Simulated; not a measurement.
**AlH3 (R-3c): V_Al, q = +1**

Aim: the structure, spin and electronic states of V_Al in AlH3 (R-3c) with charge +1. The model is a cell of 64 host atoms with 1 Al taken out.

Method: plane-wave PAW DFT, PBEsol; relaxation and single points of a defect supercell at fixed charge in a uniform background.

## Step 1: Set-up

The cell holds 63 atoms: 15 Al and 48 H. Its edges and angles: a = 9.317 Å, b = 9.317 Å, c = 9.317 Å, α = 55.6°, β = 55.6°, γ = 55.6°. It derives from AlH3 (space group R-3c). Nearest the centre at fractional (0.500, 0.500, 0.500): H23 at 1.72 Å, H28 at 1.72 Å, H38 at 1.72 Å, H13 at 1.72 Å, H56 at 1.72 Å, H43 at 1.72 Å, H39 at 3.09 Å, H21 at 3.09 Å. The cell carries charge +1.

Structure file:

```xyz
63
Lattice="4.3455 2.5088 7.8505 -4.3455 2.5088 7.8505 0.0000 -5.0177 7.8505" Properties=species:S:1:pos:R:3 pbc="T T T"
Al    0.0000    0.0000    5.8878
Al    0.0000    0.0000    0.0000
H    -0.7552    1.2008    4.9065
H     1.4175    0.0536    4.9065
H     0.6623    1.2544    6.8691
H    -1.4175   -0.0536    6.8691
H     0.7552   -1.2008    6.8691
H    -0.6623   -1.2544    4.9065
Al    0.0000   -2.5088    9.8131
Al    0.0000   -2.5088    3.9252
H    -0.7552   -1.3081    8.8318
H     1.4175   -2.4552    8.8318
H     0.6623   -1.2544   10.7944
H    -1.4175   -2.5625   10.7944
H     0.7552   -3.7096   10.7944
H    -0.6623   -3.7633    8.8318
Al   -2.1727    1.2544    9.8131
Al   -2.1727    1.2544    3.9252
H    -2.9279    2.4552    8.8318
H    -0.7552    1.3081    8.8318
H    -1.5104    2.5088   10.7944
H    -3.5902    1.2008   10.7944
H    -1.4175    0.0536   10.7944
H    -2.8350    0.0000    8.8318
Al   -2.1727   -1.2544   13.7383
Al   -2.1727   -1.2544    7.8505
H    -2.9279   -0.0536   12.7570
H    -0.7552   -1.2008   12.7570
H    -1.5104    0.0000   14.7196
H    -3.5902   -1.3081   14.7196
H    -1.4175   -2.4552   14.7196
H    -2.8350   -2.5088   12.7570
Al    2.1727    1.2544    9.8131
Al    2.1727    1.2544    3.9252
H     1.4175    2.4552    8.8318
H     3.5902    1.3081    8.8318
H     2.8350    2.5088   10.7944
H     0.7552    1.2008   10.7944
H     2.9279    0.0536   10.7944
H     1.5104    0.0000    8.8318
Al    2.1727   -1.2544   13.7383
Al    2.1727   -1.2544    7.8505
H     1.4175   -0.0536   12.7570
H     3.5902   -1.2008   12.7570
H     2.8350    0.0000   14.7196
H     0.7552   -1.3081   14.7196
H     2.9279   -2.4552   14.7196
H     1.5104   -2.5088   12.7570
Al    0.0000    2.5088   13.7383
Al    0.0000    2.5088    7.8505
H    -0.7552    3.7096   12.7570
H     1.4175    2.5625   12.7570
H     0.6623    3.7633   14.7196
H    -1.4175    2.4552   14.7196
H     0.7552    1.3081   14.7196
H    -0.6623    1.2544   12.7570
Al    0.0000    0.0000   17.6635
H    -0.7552    1.2008   16.6822
H     1.4175    0.0536   16.6822
H     0.6623    1.2544   18.6448
H    -1.4175   -0.0536   18.6448
H     0.7552   -1.2008   18.6448
H    -0.6623   -1.2544   16.6822
```

The host's dielectric constants go in as inputs: (4.97, 4.97, 5.17) for the electrons alone, (11.61, 11.61, 14.44) with the ions, computed on the host (DFPT, PBEsol).

The cell's shortest repeat is 8.7 Å.

The total moment is held at 2 μB.

## Step 2: Relaxing the atoms, PBEsol

Random displacements of about 0.05 Å break the site symmetry at the start, so that the relaxation can reach a distorted minimum if there is one. Forces are taken at the zone centre alone. The cell holds 1 electron fewer than the neutral one, with a uniform background that keeps it neutral on the whole. The moment is locked at 2 μB to get this spin state; other moments, where tried, are runs of their own.

The input, qp1_M2.relax/input.yaml:

```yaml
crystal:
  lattice:
    - [2.17272665, 1.25442433, 3.92522727]
    - [-2.17272665, 1.25442433, 3.92522727]
    - [0.0, -2.50884862, 3.92522728]
  atoms:
    - { symbol: Al, position: [0.5, 0.5, 0.5] }
    - { symbol: Al, position: [0.0, 0.0, 0.0] }
    - { symbol: H, position: [0.40241194, 0.75, 0.09758806] }
    - { symbol: H, position: [0.75, 0.09758806, 0.40241194] }
    - { symbol: H, position: [0.90241194, 0.59758806, 0.25] }
    - { symbol: H, position: [0.25, 0.90241194, 0.59758806] }
    - { symbol: H, position: [0.59758806, 0.25, 0.90241194] }
    - { symbol: H, position: [0.09758806, 0.40241194, 0.75] }
  supercell: [2, 2, 2]
  defects: [{ vacancy: 57 }]
total_charge: 1
basis:
  ecutwfc: 420
  xc_grid: 2
hamiltonian:
  xc: pbesol
kpoints:
  mp_grid: { grid: [1, 1, 1] }
magnetization:
  spin_polarized: true
  initial_magnetization: 2
  spin_locking: { lock_magnetization: hard }
scf:
  occupations: { method: fixed }
  max_iter: 100
output:
  forces: true
  charged_corrections:
    epsilon: [4.97, 4.97, 5.17]
    static_epsilon: [11.61, 11.61, 14.44]
relax:
  f_tol: 0.01
  max_steps: 80
  random_displacement: { amplitude: 0.05, seed: 2646 }
checkpoint:
  write: "../qp1_M2.relax.run"
  compress: false
  write_wavefunctions: true
  write_every: 100000
```

Run with:

```bash
dft run input.yaml --threads 2 --pin off --max-ram 3768MiB --backend cpu --events-out ev --progress --plain --runs-dir out
```

Numbers of over 12 decimals in the logs are rounded to 6 here.

Output:

```text
[... repeated set-up lines and file paths are left out, and long positions are rounded to six places ...]
Engine: dft, aarch64-unknown-linux-gnu
Pseudopotentials: kind: paw
Pseudopotential: Al, paw, valence charge 3, recommended cutoff 420 eV (normal), Al.paw
Pseudopotential: H, paw, valence charge 1, recommended cutoff 420 eV (normal), H.paw
Functional definition: PBEsol
  exchange = pbesol_x
  correlation = pbesol_c
Crystal: 63 atoms, lattice volume = 513.518 Å³
Basis set: ecut = 420 eV, 10017 PW (Γ), exchange–correlation on 128×128×128 points (8 copies of the dense FFT grid, shifted against one another)
Bands: 110, of which v1, the nominal top of the filled ones, is band 46 counted from 1 (45 counted from 0)
Symmetry: 1 space group operations
k-points: 1
Non-local potential: Al, projectors of the file, l = 0: 2, l = 1: 2, l = 2: 1
Non-local potential: H, projectors of the file, l = 0: 2, l = 1: 1
PAW form: soft (Blöchl's): semilocal exchange-correlation on the pseudo side does not see the compensation charge
PAW frozen core: Al, regenerated for the run's functional, and the local potential with it (the file was generated under x = pbe(κ = 0.804, μ = 0.219515), c = pbe(β = 0.066725))
PAW one-centre angular grid: Al, 110 points (default); XC on 64 Gauss nodes
PAW one-centre angular grid: H, 110 points (default); XC on 64 Gauss nodes
Initial density: superposition of atomic densities (chi_scale 0.1, normalization cell, long waves kept (reshape's long-wave potential 0.05 eV rms))
Starting moments: Σ|m| = 2 μB on 63 of 63 sites
Initial wavefunctions: pseudopotential atomic-orbital guess
Functional: x = pbesol(κ = 0.804, μ = 0.123457), c = pbesol(β = 0.046)
SCF iter   1: F=—  HF=-8619.651033 eV  |F-HF|=—  |Δ(HF+E_count)|=         —  Δρ=4.34e-2 (↑4.16e-2 ↓4.34e-2)  dr2=3.08e1  dr2_m=1.95e-1  M=2.000 μB ∫|m|=2.022 μB  β_m=0.30  ethr=3.10e-3  ⟨swp⟩=6.0  Hψ=744  notcnv=0  defer=122
preconditioner: auto → Resta (q_TF=auto, 2.048 Å⁻¹)  ε∞=2.8  [insulator: Δε(μ)=0.107 eV  Ē_g=11.753 eV  n_scr=70 (ndim 8)  ℏωp=15.7 eV  f_vac=0.000  ε∞_Penn≈2.8]
spin=Collinear: Resta preconditioning applied to the charge; magnetization (m = ρ↑ − ρ↓) channel mixes plain (no charge-response kernel on spin).
SCF iter   2: F=—  HF=-8615.056733 eV  |F-HF|=—  |Δ(HF+E_count)|=    4.59e0  Δρ=2.99e-2 (↑2.92e-2 ↓2.99e-2)  dr2=1.57e1  dr2_m=1.17e-1  M=2.000 μB ∫|m|=2.027 μB  β_m=0.49  ethr=3.10e-3  ⟨swp⟩=3.0  Hψ=331  notcnv=0  defer=119
SCF iter   3: F=—  HF=-8612.368699 eV  |F-HF|=—  |Δ(HF+E_count)|=    2.69e0  Δρ=1.95e-2 (↑1.55e-2 ↓1.95e-2)  dr2=8.16e0  dr2_m=8.25e-2  M=2.000 μB ∫|m|=2.054 μB  β_m=0.54  ethr=3.10e-3  ⟨swp⟩=2.0  Hψ=191  notcnv=0  defer=120
SCF iter   4: F=—  HF=-8611.026457 eV  |F-HF|=—  |Δ(HF+E_count)|=    1.34e0  Δρ=1.01e-2 (↑6.13e-3 ↓1.01e-2)  dr2=2.48e0  dr2_m=4.04e-2  M=2.000 μB ∫|m|=2.222 μB  β_m=0.73  ethr=3.10e-3  ⟨swp⟩=3.0  Hψ=296  notcnv=0  defer=124
SCF iter   5: F=—  HF=-8610.866340 eV  |F-HF|=—  |Δ(HF+E_count)|=   1.60e-1  Δρ=7.52e-3 (↑6.00e-3 ↓7.52e-3)  dr2=2.05e0  dr2_m=2.72e-2  M=2.000 μB ∫|m|=2.220 μB  β_m=0.51  ethr=2.70e-3  ⟨swp⟩=2.0  Hψ=115  notcnv=0  defer=117
SCF iter   6: F=—  HF=-8610.729573 eV  |F-HF|=—  |Δ(HF+E_count)|=   1.37e-1  Δρ=3.75e-3 (↑3.75e-3 ↓2.41e-3)  dr2=1.84e-1  dr2_m=2.78e-2  M=2.000 μB ∫|m|=2.502 μB  β_m=0.55  ethr=2.23e-3  ⟨swp⟩=1.0  Hψ=236  notcnv=0  defer=116
SCF iter   7: F=—  HF=-8610.738343 eV  |F-HF|=—  |Δ(HF+E_count)|=   8.77e-3  Δρ=3.08e-3 (↑1.80e-3 ↓3.08e-3)  dr2=8.08e-2  dr2_m=2.15e-2  M=2.000 μB ∫|m|=2.574 μB  β_m=0.77  ethr=2.00e-4  ⟨swp⟩=1.5  Hψ=111  notcnv=0  defer=117
SCF iter   8: F=—  HF=-8610.787385 eV  |F-HF|=—  |Δ(HF+E_count)|=   4.90e-2  Δρ=2.83e-3 (↑2.83e-3 ↓2.16e-3)  dr2=1.71e-1  dr2_m=1.44e-2  M=2.000 μB ∫|m|=2.738 μB  β_m=0.67  ethr=8.79e-5  ⟨swp⟩=2.0  Hψ=178  notcnv=0  defer=124
SCF iter   9: F=—  HF=-8610.794442 eV  |F-HF|=—  |Δ(HF+E_count)|=   7.06e-3  Δρ=2.90e-3 (↑1.70e-3 ↓2.90e-3)  dr2=8.87e-2  dr2_m=1.79e-2  M=2.000 μB ∫|m|=2.879 μB  β_m=0.83  ethr=8.79e-5  ⟨swp⟩=2.0  Hψ=136  notcnv=0  defer=123
SCF iter  10: F=—  HF=-8610.823683 eV  |F-HF|=—  |Δ(HF+E_count)|=   2.92e-2  Δρ=2.08e-3 (↑2.08e-3 ↓1.85e-3)  dr2=5.45e-2  dr2_m=1.24e-2  M=2.000 μB ∫|m|=2.946 μB  β_m=0.49  ethr=8.79e-5  ⟨swp⟩=2.0  Hψ=245  notcnv=0  defer=123
SCF iter  11: F=—  HF=-8610.843058 eV  |F-HF|=—  |Δ(HF+E_count)|=   1.94e-2  Δρ=1.43e-3 (↑1.43e-3 ↓1.24e-3)  dr2=1.10e-2  dr2_m=7.44e-3  M=2.000 μB ∫|m|=3.203 μB  β_m=0.84  ethr=5.92e-5  ⟨swp⟩=2.0  Hψ=178  notcnv=0  defer=124
SCF iter  12: F=—  HF=-8610.867116 eV  |F-HF|=—  |Δ(HF+E_count)|=   2.41e-2  Δρ=1.29e-3 (↑1.29e-3 ↓7.04e-4)  dr2=2.17e-2  dr2_m=3.03e-3  M=2.000 μB ∫|m|=3.404 μB  β_m=0.92  ethr=1.19e-5  ⟨swp⟩=3.0  Hψ=203  notcnv=0  defer=124
SCF iter  13: F=—  HF=-8610.865817 eV  |F-HF|=—  |Δ(HF+E_count)|=   1.30e-3  Δρ=8.53e-4 (↑3.70e-4 ↓8.53e-4)  dr2=5.10e-3  dr2_m=1.54e-3  M=2.000 μB ∫|m|=3.384 μB  β_m=0.93  ethr=1.19e-5  ⟨swp⟩=2.0  Hψ=178  notcnv=0  defer=124
SCF iter  14: F=—  HF=-8610.869895 eV  |F-HF|=—  |Δ(HF+E_count)|=   4.08e-3  Δρ=3.30e-4 (↑3.30e-4 ↓3.26e-4)  dr2=1.83e-3  dr2_m=3.01e-4  M=2.000 μB ∫|m|=3.468 μB  β_m=0.82  ethr=5.55e-6  ⟨swp⟩=2.5  Hψ=201  notcnv=0  defer=124
SCF iter  15: F=—  HF=-8610.870071 eV  |F-HF|=—  |Δ(HF+E_count)|=   1.77e-4  Δρ=2.28e-4 (↑2.28e-4 ↓1.11e-4)  dr2=3.95e-4  dr2_m=1.13e-4  M=2.000 μB ∫|m|=3.450 μB  β_m=0.91  ethr=1.99e-6  ⟨swp⟩=1.5  Hψ=235  notcnv=0  defer=118
SCF iter  16: F=—  HF=-8610.870260 eV  |F-HF|=—  |Δ(HF+E_count)|=   1.89e-4  Δρ=1.11e-4 (↑5.21e-5 ↓1.11e-4)  dr2=1.33e-4  dr2_m=2.38e-5  M=2.000 μB ∫|m|=3.441 μB  β_m=0.95  ethr=4.30e-7  ⟨swp⟩=2.0  Hψ=175  notcnv=0  defer=120
SCF iter  17: F=—  HF=-8610.870348 eV  |F-HF|=—  |Δ(HF+E_count)|=   8.76e-5  Δρ=1.58e-4 (↑1.58e-4 ↓5.39e-5)  dr2=3.93e-4  dr2_m=2.87e-5  M=2.000 μB ∫|m|=3.446 μB  β_m=0.88  ethr=1.45e-7  ⟨swp⟩=2.0  Hψ=178  notcnv=0  defer=120  recentre
SCF iter  18: F=—  HF=-8610.870329 eV  |F-HF|=—  |Δ(HF+E_count)|=   1.92e-5  Δρ=5.69e-5 (↑4.09e-5 ↓5.69e-5)  dr2=3.75e-5  dr2_m=8.29e-6  M=2.000 μB ∫|m|=3.441 μB  β_m=0.94  ethr=1.45e-7  ⟨swp⟩=2.5  Hψ=163  notcnv=0  defer=120
SCF iter  19: F=—  HF=-8610.870343 eV  |F-HF|=—  |Δ(HF+E_count)|=   1.41e-5  Δρ=1.95e-5 (↑1.46e-5 ↓1.95e-5)  dr2=5.49e-6  dr2_m=7.43e-7  M=2.000 μB ∫|m|=3.440 μB  β_m=0.85  ethr=4.08e-8  ⟨swp⟩=2.0  Hψ=186  notcnv=0  defer=124
SCF iter  20: F=—  HF=-8610.870344 eV  |F-HF|=—  |Δ(HF+E_count)|=   8.02e-7  Δρ=1.07e-5 (↑1.07e-5 ↓6.27e-6)  dr2=2.39e-6  dr2_m=1.27e-7  M=2.000 μB ∫|m|=3.438 μB  β_m=0.72  ethr=2.72e-9  ⟨swp⟩=3.5  Hψ=416  notcnv=0
[...]
relax step  26: F+E_penalty+E_count = -8617.67623372 eV  Δ(F+E_penalty+E_count) = +8.067e-3 eV  max|allowed force component| = 1.501e-1 eV/Å  Δτ_max = 0.2000 Å  (6 SCF iters, dr2 threshold 4.26e-6 eV, rejected (line search))
relax step  27: F+E_penalty+E_count = -8617.69475216 eV  Δ(F+E_penalty+E_count) = -1.045e-2 eV  max|allowed force component| = 8.084e-2 eV/Å  Δτ_max = 0.1000 Å  (7 SCF iters, accepted)
relax step  28: F+E_penalty+E_count = -8617.70004514 eV  Δ(F+E_penalty+E_count) = -5.293e-3 eV  max|allowed force component| = 1.329e-1 eV/Å  Δτ_max = 0.1000 Å  (6 SCF iters, dr2 threshold 6.26e-7 eV, accepted)
relax step  29: F+E_penalty+E_count = -8617.70231588 eV  Δ(F+E_penalty+E_count) = -2.271e-3 eV  max|allowed force component| = 1.928e-1 eV/Å  Δτ_max = 0.1074 Å  (6 SCF iters, dr2 threshold 1.69e-6 eV, accepted)
relax step  30: F+E_penalty+E_count = -8617.69831200 eV  Δ(F+E_penalty+E_count) = +4.004e-3 eV  max|allowed force component| = 1.049e-1 eV/Å  Δτ_max = 0.1166 Å  (5 SCF iters, dr2 threshold 3.72e-5 eV, rejected (line search))
relax step  31: F+E_penalty+E_count = -8617.70831018 eV  Δ(F+E_penalty+E_count) = -5.994e-3 eV  max|allowed force component| = 3.838e-2 eV/Å  Δτ_max = 0.0583 Å  (6 SCF iters, accepted)
relax step  32: F+E_penalty+E_count = -8617.70894073 eV  Δ(F+E_penalty+E_count) = -6.305e-4 eV  max|allowed force component| = 3.172e-2 eV/Å  Δτ_max = 0.0187 Å  (5 SCF iters, accepted)
relax step  33: F+E_penalty+E_count = -8617.70913238 eV  Δ(F+E_penalty+E_count) = -1.917e-4 eV  max|allowed force component| = 2.249e-2 eV/Å  Δτ_max = 0.0080 Å  (5 SCF iters, accepted)
relax step  34: F+E_penalty+E_count = -8617.70895457 eV  Δ(F+E_penalty+E_count) = +1.778e-4 eV  max|allowed force component| = 1.656e-2 eV/Å  Δτ_max = 0.0088 Å  (5 SCF iters, dr2 threshold 2.54e-7 eV, rejected (line search))
SCF iter   1: F=—  HF=-8617.709189 eV  |F-HF|=—  |Δ(HF+E_count)|=         —  Δρ=2.14e-4 (↑1.97e-4 ↓2.14e-4)  dr2=5.71e-4  dr2_m=2.55e-6  M=2.000 μB ∫|m|=2.106 μB  β_m=0.30  ethr=6.17e-6  ⟨swp⟩=4.0  Hψ=400  notcnv=0  defer=124
SCF iter   2: F=—  HF=-8617.709116 eV  |F-HF|=—  |Δ(HF+E_count)|=   7.38e-5  Δρ=1.50e-4 (↑1.38e-4 ↓1.50e-4)  dr2=2.77e-4  dr2_m=1.37e-6  M=2.000 μB ∫|m|=2.106 μB  β_m=0.65  ethr=6.20e-7  ⟨swp⟩=1.0  Hψ=236  notcnv=0  defer=114
SCF iter   3: F=—  HF=-8617.709056 eV  |F-HF|=—  |Δ(HF+E_count)|=   5.96e-5  Δρ=7.23e-6 (↑6.73e-6 ↓7.23e-6)  dr2=9.62e-7  dr2_m=1.95e-8  M=2.000 μB ∫|m|=2.106 μB  β_m=0.74  ethr=3.01e-7  ⟨swp⟩=2.5  Hψ=212  notcnv=0  defer=114
SCF iter   4: F=—  HF=-8617.709206 eV  |F-HF|=—  |Δ(HF+E_count)|=   1.50e-4  Δρ=1.76e-6 (↑1.76e-6 ↓1.71e-6)  dr2=6.16e-8  dr2_m=2.35e-9  M=2.000 μB ∫|m|=2.106 μB  β_m=0.84  ethr=1.09e-10  ⟨swp⟩=4.0  Hψ=465  notcnv=0
SCF iter   5: F=-8617.709207 eV  HF=-8617.709207 eV  |F-HF|=6.70e-9  |Δ(HF+E_count)|=   6.43e-8  Δρ=3.95e-7 (↑3.95e-7 ↓3.94e-7)  dr2=4.35e-9  dr2_m=1.20e-10  M=2.000 μB ∫|m|=2.106 μB  ethr=6.70e-11  ⟨swp⟩=1.5  Hψ=425  notcnv=0
SCF 35 converged in 5 iterations: F = -8617.709207 eV  dr2 = 4.35e-9
relax step  35: F+E_penalty+E_count = -8617.70920652 eV  Δ(F+E_penalty+E_count) = -7.413e-5 eV  max|allowed force component| = 2.892e-3 eV/Å  Δτ_max = 0.0043 Å  (5 SCF iters, accepted)
NSCF: frozen V_eff on 1 k-points
the band table was solved once a step of the walk had ended and its energy, with any forces and stress, was formed, with the checks that follow a solve (1516 applications of the Hamiltonian). They found nothing against the state; [...]
SCF converged after 5 iterations
Magnetization: 2.0000 μB (47.0000 up, 45.0000 down)
Absolute magnetization: 2.1060 μB (∫|ρ↑−ρ↓|, with the PAW one-centre terms)
Spin contamination: 0.0031 ħ² per cell (⟨S²⟩ above its minimum at these occupations)
Per-site moments (μB) at R_I (Å): [(0.017368, 0.713730), (0.010170, 0.696304), (0.0028287, 0.713730), [... 60 left out ...]
Free energy (F): -8617.709207 eV
Harris-Foulkes:  -8617.709207 eV  (|F-HF|=6.70e-9)
Internal energy: -8617.709207 eV  (E = F + TS)
E sigma→0 (E₀):  -8617.709207 eV
Fermi energy:    3.568323 (↑ 3.568323, ↓ 1.157330) eV
--- Per-component energies (eV) ---
  E_band       = -188.367642
  E_kinetic    = 1006.173494
  E_local      = -753.298627  (includes V_loc(G=0)·N_el)
  E_nonlocal   = 216.930007
  E_hartree    = 203.925543
  E_xc         = -1009.121408
  E_vxc        = -982.858628  (∫ρ·V_xc dr)
  E_paw        = -6843.359678  (= ΣΔE_a)
  E_vpaw       = -83.104978  (= ΣTr[D̂ρ^β])
  E_aug_tail   = -0.059660  (compensation charges beyond the density's cutoff)
  E_ewald      = -1439.185963
  E_core_change = 0.287085  (= ΣΔE_core)
  E_smearing   = -0.000000  (= −TS)
  E_closure    = -0.000000  (closes the sum)
  E_deformation_potential = 10.170737  (in the stress; not in F)
  Σ components = -8617.709207   (vs F -8617.709207, Δ=0.00e0)
--- Forces (eV/Å), atoms counted from 1 ---
  atom   1  Al    -0.00093753     0.00044000     0.00010805
  atom   2  Al    -0.00232979     0.00191489    -0.00178250
  [... 10 atoms left out ...]
  atom  13  H      0.00019077    -0.00102720    -0.00113219
  atom  14  H      0.00012072     0.00008550    -0.00028279
  [... 6 atoms left out ...]
  atom  21  H      0.00005078     0.00013389     0.00102922
  [... 1 atom left out ...]
  atom  23  H     -0.00036587     0.00027982     0.00001822
  [... 3 atoms left out ...]
  atom  27  H     -0.00036396     0.00032923     0.00056152
  atom  28  H      0.00058216     0.00159382     0.00034063
  [... 9 atoms left out ...]
  atom  38  H      0.00112640     0.00073170    -0.00024822
  atom  39  H     -0.00053351     0.00067588    -0.00065239
  [... 3 atoms left out ...]
  atom  43  H     -0.00142403     0.00002131     0.00096875
  [... 12 atoms left out ...]
  atom  56  H     -0.00013346    -0.00072898    -0.00025830
  [... 7 atoms left out ...]
  max |Σ_I F_I| component: 4.93e-5 eV/Å
--- Charged-cell corrections in eV (Makov–Payne, q = +1.000 e, ε = [11.610, 11.610, 14.440]) ---
  F (periodic)     = -8617.709207  (uncorrected; the corrections below are reported, never added to it)
  E_corr1          = +0.207983  (monopole, q²α_M/2ε̄L, of the cell on which ε is isotropic)
  F Makov-Payne    = -8617.501223  (F + E_corr1; no measured alignment; for a localised charge, not one spread in a band: unchecked)
  no potential alignment in this run, which stands beside a crystal: run the host's input off dft write-host-input, and read the two finished runs by dft place-levels (neither reads a slab, a wire or a sheet, whose cell leaves a vacuum)
--- Band table (eV) ---
  k-point 0 ↑: bands = ["-7.8631", "-6.1837", "-5.9984", "-5.5911", [... 102 left out ...] "12.6837", "12.7738", "12.9030", "13.0855"]
  k-point 0 ↓: bands = ["-7.7765", "-6.1199", "-5.8984", "-5.4345", [... 102 left out ...] "12.7784", "12.8517", "12.9892", "13.2434"]
--- Relaxed structure (35 steps of the walk, 31 accepted, 0 SCFs on fresh bases) ---
  F+E_penalty+E_count = -8617.70920652 eV   max|allowed force component| = 2.892e-3 eV/Å
  atoms:
    - { symbol: Al, position: [0.251876, 0.246180, 0.250169] }
    - { symbol: Al, position: [-0.000313, -0.024260, 0.001721] }
    [... 10 atoms left out ...]
    - { symbol: H, position: [0.296731, 0.645298, 0.477802] }
    - { symbol: H, position: [0.135472, 0.438104, 0.799134] }
    [... 6 atoms left out ...]
    - { symbol: H, position: [0.448255, 0.789249, 0.133642] }
    [... 1 atom left out ...]
    - { symbol: H, position: [0.284303, 0.569935, 0.474798] }
    [... 3 atoms left out ...]
    - { symbol: H, position: [0.201319, 0.878625, 0.542635] }
    - { symbol: H, position: [0.450970, 0.645868, 0.547473] }
    [... 9 atoms left out ...]
    - { symbol: H, position: [0.701419, 0.412464, 0.533377] }
    - { symbol: H, position: [0.794825, 0.140524, 0.441655] }
    [... 3 atoms left out ...]
    - { symbol: H, position: [0.730943, 0.319664, 0.524068] }
    [... 12 atoms left out ...]
    - { symbol: H, position: [0.535976, 0.674763, 0.431156] }
    [... 7 atoms left out ...]
```

The job ended after 3 min (2 threads of Arm Neoverse V1, shared host; peak memory 0.69 GiB; 5.9 min of CPU time).

Relaxation path (22 of 35):

```tsv
step	energy less that of the first step (eV)	largest force component (eV/Å)
1	0.0000	0.8793
3	-1.4269	0.5491
4	-1.8295	0.7130
6	-2.8396	2.0991
7	-3.7463	1.8918
9	-4.3125	0.7125
11	-4.7959	0.6414
12	-4.9073	1.0990
14	-5.1784	0.2224
16	-5.5153	0.7438
17	-5.7455	0.8345
19	-6.2855	1.0007
20	-6.4151	0.8531
22	-6.6505	0.3994
24	-6.7883	0.1328
25	-6.8140	0.2611
27	-6.8244	0.0808
29	-6.8320	0.1928
30	-6.8280	0.1049
32	-6.8386	0.0317
33	-6.8388	0.0225
35	-6.8389	0.0029
```

Relaxation steps 8, 26, 30, 34 were tried and not accepted.

The atoms that moved most (Å, from the sites as typed, ahead of the random displacement, the mean shift of all atoms taken out):

```tsv
atom	dx	dy	dz	length
H13	-2.180	1.221	0.358	2.525
H38	0.497	-1.081	2.143	2.451
H28	-0.095	1.207	0.157	1.221
H43	0.366	0.061	-0.389	0.538
H23	0.173	-0.292	-0.355	0.491
H56	0.056	-0.379	0.138	0.407
Al33	0.280	0.055	-0.220	0.361
Al9	-0.097	-0.272	-0.192	0.347
```

The largest force component ends at 0.0029 eV/Å, within the tolerance of 0.01 eV/Å. The energy fell by 6.84 eV, counted from the randomly displaced start.

Neighbours of the ideal centre at the end:

```tsv
atom	distance (Å)
H28	1.414
H56	1.539
H13	1.641
H38	1.711
H23	1.844
H43	1.881
H39	3.006
H21	3.024
H52	3.034
H14	3.056
```

Among the atoms that came to bonding distance: H56–H28 0.90 Å (from 2.46); H23–H13 0.79 Å (from 2.46); H43–H38 0.79 Å (from 2.42).

(Part 1 of 2 ends here.)

[Logs are printed without paths, hosts, clocks, repeated set-up lines and the standing remarks that a program may print on its own settings, such as how far it seeks lower states.]

[Hosts, paths, dates, database ids (printed as entryN), source tags and the programs' standing remarks are cut or masked in the printed files.]

[A defect's name tells the site on which it was built; relaxed atoms can leave that site.]

[For some hosts the program warned that the k-mesh of the response run may be too coarse for force constants and the static dielectric constant; such warnings are not shown here.]
